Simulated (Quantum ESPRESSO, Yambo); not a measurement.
# Quasiparticle gap of TlBr (Pm-3m) in Yambo, part 2 of 3

How does a plane-wave GW calculation on TlBr (Pm-3m) run from the first input to the gap?

Quantum ESPRESSO 7.5 and Yambo 5.3.0; PBE and many-body steps on it, plane waves. Known limits of the many-body steps: not at the basis limit; exchange with frozen shells missing; no spin-orbit coupling; coarse k mesh.

So far. Step 2 (Ground state): The gap is direct, at (0.000, 0.000, -0.500). Step 3 (Bands along the symmetry lines): The gap is 1.863 eV, as in the run before at this level.

### 4. Empty states on the mesh, 4×4×4 mesh, 153 bands

Level of this step: DFT, PBE, plane waves, norm-conserving pseudopotentials (Quantum ESPRESSO).

The sums over transitions need many empty states on a uniform mesh; this step solves for them.

The input, pw.in:

```
&control
  calculation = 'nscf'
  prefix = 'x'
  outdir = 'o'
  pseudo_dir = 'pseudo'
/
&system
  ibrav = 0
  nat = 2
  ntyp = 2
  ecutwfc = 54.0
  nbnd = 153
  force_symmorphic = .true.
/
&electrons
  conv_thr = 1e-9
  electron_maxstep = 80
  diago_full_acc = .true.
  diago_thr_init = 5e-6
/
ATOMIC_SPECIES
  Tl 204.38 Tl.upf
  Br 79.904 Br.upf
CELL_PARAMETERS angstrom
  3.9800000000 0.0000000000 0.0000000000
  0.0000000000 3.9800000000 0.0000000000
  0.0000000000 0.0000000000 3.9800000000
ATOMIC_POSITIONS crystal
  Tl 0.0000000000 0.0000000000 0.0000000000
  Br 0.5000000000 0.5000000000 0.5000000000
K_POINTS automatic
  4 4 4 0 0 0
```

Started as:

```
$ OMP_NUM_THREADS=1 mpirun -n 4 pw.x -nk 4 -in pw.in > pw.out
```

The log of the run:

```text
[banner, memory and clock lines left out]
Program PWSCF v.7.5 starts

     Atomic positions and unit cell read from directory:
     o/x.save/

     Message from routine setup:
     using ibrav=0 with symmetry is DISCOURAGED, use correct ibrav instead

     G-vector sticks info

     bravais-lattice index     =            0
     lattice parameter (alat)  =       7.5211  a.u.
     unit-cell volume          =     425.4473 (a.u.)^3
     number of atoms/cell      =            2
     number of atomic types    =            2
     number of electrons       =        20.00
     number of Kohn-Sham states=          153
     kinetic-energy cutoff     =      54.0000  Ry
     charge density cutoff     =     216.0000  Ry
     Exchange-correlation= PBE
                           (   1   4   3   4   0   0   0)

     celldm(1)=   7.521110  celldm(2)=   0.000000  celldm(3)=   0.000000
     celldm(4)=   0.000000  celldm(5)=   0.000000  celldm(6)=   0.000000

     crystal axes: (cart. coord. in units of alat)
               a(1) = (   1.000000   0.000000   0.000000 )
               a(2) = (   0.000000   1.000000   0.000000 )
               a(3) = (   0.000000   0.000000   1.000000 )

     reciprocal axes: (cart. coord. in units 2 pi/alat)
               b(1) = (  1.000000  0.000000  0.000000 )
               b(2) = (  0.000000  1.000000  0.000000 )
               b(3) = (  0.000000  0.000000  1.000000 )
     Pseudo is Norm-conserving + core correction, Zval = 13.0
     Generated using ONCVPSP code by D. R. Hamann
     Using radial grid of 2032 points,  6 beta functions with:
     Pseudo is Norm-conserving + core correction, Zval =  7.0
     Generated using ONCVPSP code by D. R. Hamann
     Using radial grid of 1098 points,  6 beta functions with:
     Tl               13.00   204.38000     Tl( 1.00)
     Br                7.00    79.90400     Br( 1.00)

     48 Sym. Ops., with inversion, found

   Cartesian axes

     site n.     atom                  positions (alat units)
         1        Tl     tau(   1) = (   0.0000000   0.0000000   0.0000000  )
         2        Br     tau(   2) = (   0.5000000   0.5000000   0.5000000  )

     number of k points=    10
                       cart. coord. in units 2pi/alat
        k(    1) = (   0.0000000   0.0000000   0.0000000), wk =   0.0312500
        k(    2) = (   0.0000000   0.0000000   0.2500000), wk =   0.1875000
        k(    3) = (   0.0000000   0.0000000  -0.5000000), wk =   0.0937500
[...]
k(    9) = (   0.2500000  -0.5000000  -0.5000000), wk =   0.1875000
        k(   10) = (  -0.5000000  -0.5000000  -0.5000000), wk =   0.0312500

     Dense  grid:    22887 G-vectors     FFT dimensions: (  36,  36,  36)

     The potential is recalculated from file :
     o/x.save/charge-density

     Starting wfcs are   13 randomized atomic wfcs +  140 random wfcs

     Band Structure Calculation

     End of band structure calculation

          k = 0.0000 0.0000 0.0000 (  2897 PWs)   bands (ev):

    -8.4065  -4.7714  -4.7714  -4.5946  -4.5946  -4.5946   0.6771   4.0290
     4.0290   4.0290  12.3471  12.3471  12.5534  12.5534  12.5534  16.4747
    18.7987  18.7987  18.7987  20.6839  20.6839  20.6839  21.2686  21.2686
[...]
[... 8 further rows ...]
[...]
98.2643

          k = 0.0000 0.0000 0.2500 (  2838 PWs)   bands (ev):

[...]
[... 8 further rows ...]
[...]
98.7928

          k = 0.0000 0.0000-0.5000 (  2874 PWs)   bands (ev):

[...]
57.7697  57.7697  58.2772  59.5565  64.6283  64.8592  65.0582  65.0582
     [... 8 further rows ...]
    94.5158  95.3355  96.3066  96.5083  97.9500  98.1589  98.1589  98.9324
    98.9324

          k = 0.0000 0.2500 0.2500 (  2848 PWs)   bands (ev):

     [... further k-points ...]

     highest occupied, lowest unoccupied level (ev):     5.3267    7.1899

     XML data file, pseudopotentials, collected wavefunctions
```

The job ended after 11 s (4 MPI ranks of Arm Neoverse V1, shared host; peak memory 0.34 GiB).

Numbers from this step:

- gap: 1.863 eV
- k of the valence top: 0, 0, -0.5
- k of the conduction bottom: 0, 0, -0.5
- least direct gap: 1.863 eV
- k points computed: 10
- lowest point of the top converged band, above the valence top: 91.7020 eV

On this mesh the gap is 1.863 eV.

### 5. Conversion and set-up

This step: Yambo 5.3.0; conversion and set-up on PBE, plane waves, norm-conserving pseudopotentials.

The states are converted to the many-body program's format and the q mesh is built.

Started as:

```
$ (cd o/x.save; p2y > p2y.log; mv SAVE ../..); yambo > setup.log
```

The log of the run:

```text
 Yambo, version 5.3.0

 [02] CORE Variables Setup
 =========================

  [02.01] Unit cells
  ==================

  Cell kind             :  CUB
  Atoms in the cell     :  Tl  Br
  number of Tl atoms    :  1
  number of Br atoms    :  1

  List of atomic masses
  Mass of Tl    :  204.3800
  Mass of Br    :  79.90400

  List of atomic coordinates    : [cc]
  Tl1       :  0.000000  0.000000  0.000000  order 1
  Br1       :  3.760555  3.760555  3.760555  order 2

  Alat factors          :  7.521110  7.521110  7.521110 [a.u.]
  Direct lattice volume :  425.4473 [a.u.]
  Direct lattice vectors:  A[ 1 ]  A[ 2 ]  A[ 3 ]
   A[ 1 ]:  1.000000  0.000000  0.000000  [iru]
   7.521110  0.000000  0.000000  [cc]
   A[ 2 ]:  0.000000  1.000000  0.000000  [iru]
   0.000000  7.521110  0.000000  [cc]
   A[ 3 ]:  0.000000  0.000000  1.000000  [iru]
   0.000000  0.000000  7.521110  [cc]

  Recip. lattice volume :  0.583034 [a.u.]
  Recip. lattice vectors:  B[ 1 ]  B[ 2 ]  B[ 3 ]
   B[ 1 ]:  1.000000  0.000000  0.000000  [iku]
   0.835407  0.000000  0.000000  [cc]
   B[ 2 ]:  0.000000  1.000000  0.000000  [iku]
   0.000000  0.835407  0.000000  [cc]
   B[ 3 ]:  0.000000  0.000000  1.000000  [iku]
   0.000000  0.000000  0.835407  [cc]

  [02.02] Symmetries
  ==================

  Inversion symmetry    : yes
  Spatial inversion     : yes
  Inversion index       :  25
  K-space Time-reversal : no
  Magnetic symmetries   : no
  Group table correct   : yes
  Symmetries units      :  [cc]

   [S  1]:  1.000000  0.000000  0.000000  0.000000  1.000000  0.000000  0.000000  0.000000  1.000000
   [S  2]: -1.000000  0.000000  0.000000  0.000000 -1.000000  0.000000  0.000000  0.000000  1.000000
   [S  3]: -1.000000  0.000000  0.000000  0.000000  1.000000  0.000000  0.000000  0.000000 -1.000000
[...]
[... 36 further rows ...]
   [S 47]:  0.000000  1.000000  0.000000  0.000000  0.000000 -1.000000  1.000000  0.000000  0.000000
   [S 48]:  0.000000 -1.000000  0.000000  0.000000  0.000000  1.000000  1.000000  0.000000  0.000000

  [02.03] Reciprocal space
  ========================

  nG shells         :  261
  nG charge         :  22887
  nG WFs            :   3691
  nC WFs            :  2897
  G-vecs. in first 26 shells:  [ Number ]
     1    7   19   27   33   57   81   93  123
    147   171   179   203   251   257   305   341   365
    389   437   461   485   515   587   619   691
  ...
  Shell energy in first 26 shells:  [ mHa ]
    0.00000      348.952      697.904      1046.86      1395.81      1744.76      2093.71      2791.62      3140.57
    3489.52      3838.47      4187.43      4536.38      4885.33      5583.23      5932.19      6281.14      6630.09
    6979.04      7327.99      7676.95      8374.85      8723.80      9072.76      9421.71      10119.6
  ...

  [02.04] K-grid lattice
  ======================

  Compatible Grid is   : 3D
[...]
Grid dimensions      :   4   4   4
  K lattice UC volume  :  0.009110 [a.u.]

  IBZ K-points                                      :  10
  BZ  K-points                                      :   64

  K/Q-points units:
  rlu = crystal or reduced units; cc = cartesian coordinates; iku = interal k-units

  K [ 1]         [rlu]:  0.000000  0.000000  0.000000
         WF components:  2897
  K [ 2]         [rlu]:  0.000000  0.000000  0.250000
         WF components:  2838
  K [ 3]         [rlu]:  0.000000  0.000000 -0.500000
         WF components:  2874
[...]
K [ 8]         [rlu]:  0.250000  0.250000 -0.500000
[...]
K [ 9]         [rlu]:  0.250000 -0.500000 -0.500000
         WF components:  2856
  K [10]         [rlu]: -0.500000 -0.500000 -0.500000
         WF components:  2872

  [02.05] Energies & Occupations
  ==============================

  [X] === General ===
  [X] Electronic Temperature                        :  0.000000  0.000000 [eV K]
  [X] Bosonic    Temperature                        :  0.000000  0.000000 [eV K]
  [X] Finite Temperature mode                       : no
  [X] El. density                                   :  0.31723E+24 [cm-3]
  [X] Fermi Level                                   :  5.326677 [eV]

  [X] === Gaps and Widths ===
  [X] Conduction Band Min                           :  1.863174 [eV]
  [X] Valence Band Max                              :  0.000000 [eV]
  [X] Filled Bands                                  :  10
  [X] Empty Bands                                   :   11  153
  [X] Direct Gap                                    :  1.863174 [eV]
  [X] Direct Gap localized at k                     :  3
  [X] Indirect Gap                                  :  1.863174 [eV]
  [X] Indirect Gap between kpts                     :  3  3
  [X] Last valence band width                       :  1.915183 [eV]
  [X] 1st conduction band width                     :  5.157283 [eV]

  E @ K [ 1]:  [eV]
  -13.73319 -10.09813 -10.09813  -9.92127  -9.92127  -9.92127  -4.64955  -1.29766
[...]
occ @ K [ 1]
[...]
E @ K [ 2]:  [eV]
[...]
occ @ K [ 2]
[...]
E @ K [ 3]:  [eV]
[...]
occ @ K [ 3]
[...]
E @ K [ 8]:  [eV]
[...]
occ @ K [ 8]
[...]
E @ K [ 9]:  [eV]
[...]
occ @ K [ 9]
[...]
E @ K [10]:  [eV]
[...]
occ @ K [10]
[...]
2.000000  2.000000  0.000000  0.000000  0.000000  0.000000  0.000000  0.000000
   0.000000  0.000000  0.000000  0.000000  0.000000  0.000000  0.000000  0.000000

 [03] Transferred momenta grid and indexing
 ==========================================

 IBZ Q-points                                      :  10
 BZ  Q-points                                      :   64

 K/Q-points units:
 rlu = crystal or reduced units; cc = cartesian coordinates; iku = interal k-units

 Q [ 1]         [rlu]:  0.000000  0.000000  0.000000
 Q [ 2]         [rlu]:  0.000000  0.000000  0.250000
 Q [ 3]         [rlu]:  0.000000  0.000000 -0.500000
[...]
Q [ 8]         [rlu]:  0.250000  0.250000 -0.500000
 Q [ 9]         [rlu]:  0.250000 -0.500000 -0.500000
 Q [10]         [rlu]: -0.500000 -0.500000 -0.500000

  [03.01] X indexes
  =================

   [03.01.01] Sigma indexes
   ========================

 [06] Game Over & Game summary
```

[end of part 2 of 3]

[Paths, hosts, dates, memory and timing lines, banners, echoed tables and standing remarks are left out of the program output.]

[Logs are printed without paths, hosts, clocks, repeated set-up lines and the standing remarks that a program may print on its own settings, such as how far it seeks lower states.]

[Runs of the session that timed out or met a known fault of the program may be left out.]

[Hosts, paths, dates, database ids (printed as entryN), source tags and the programs' standing remarks are cut or masked in the printed files.]
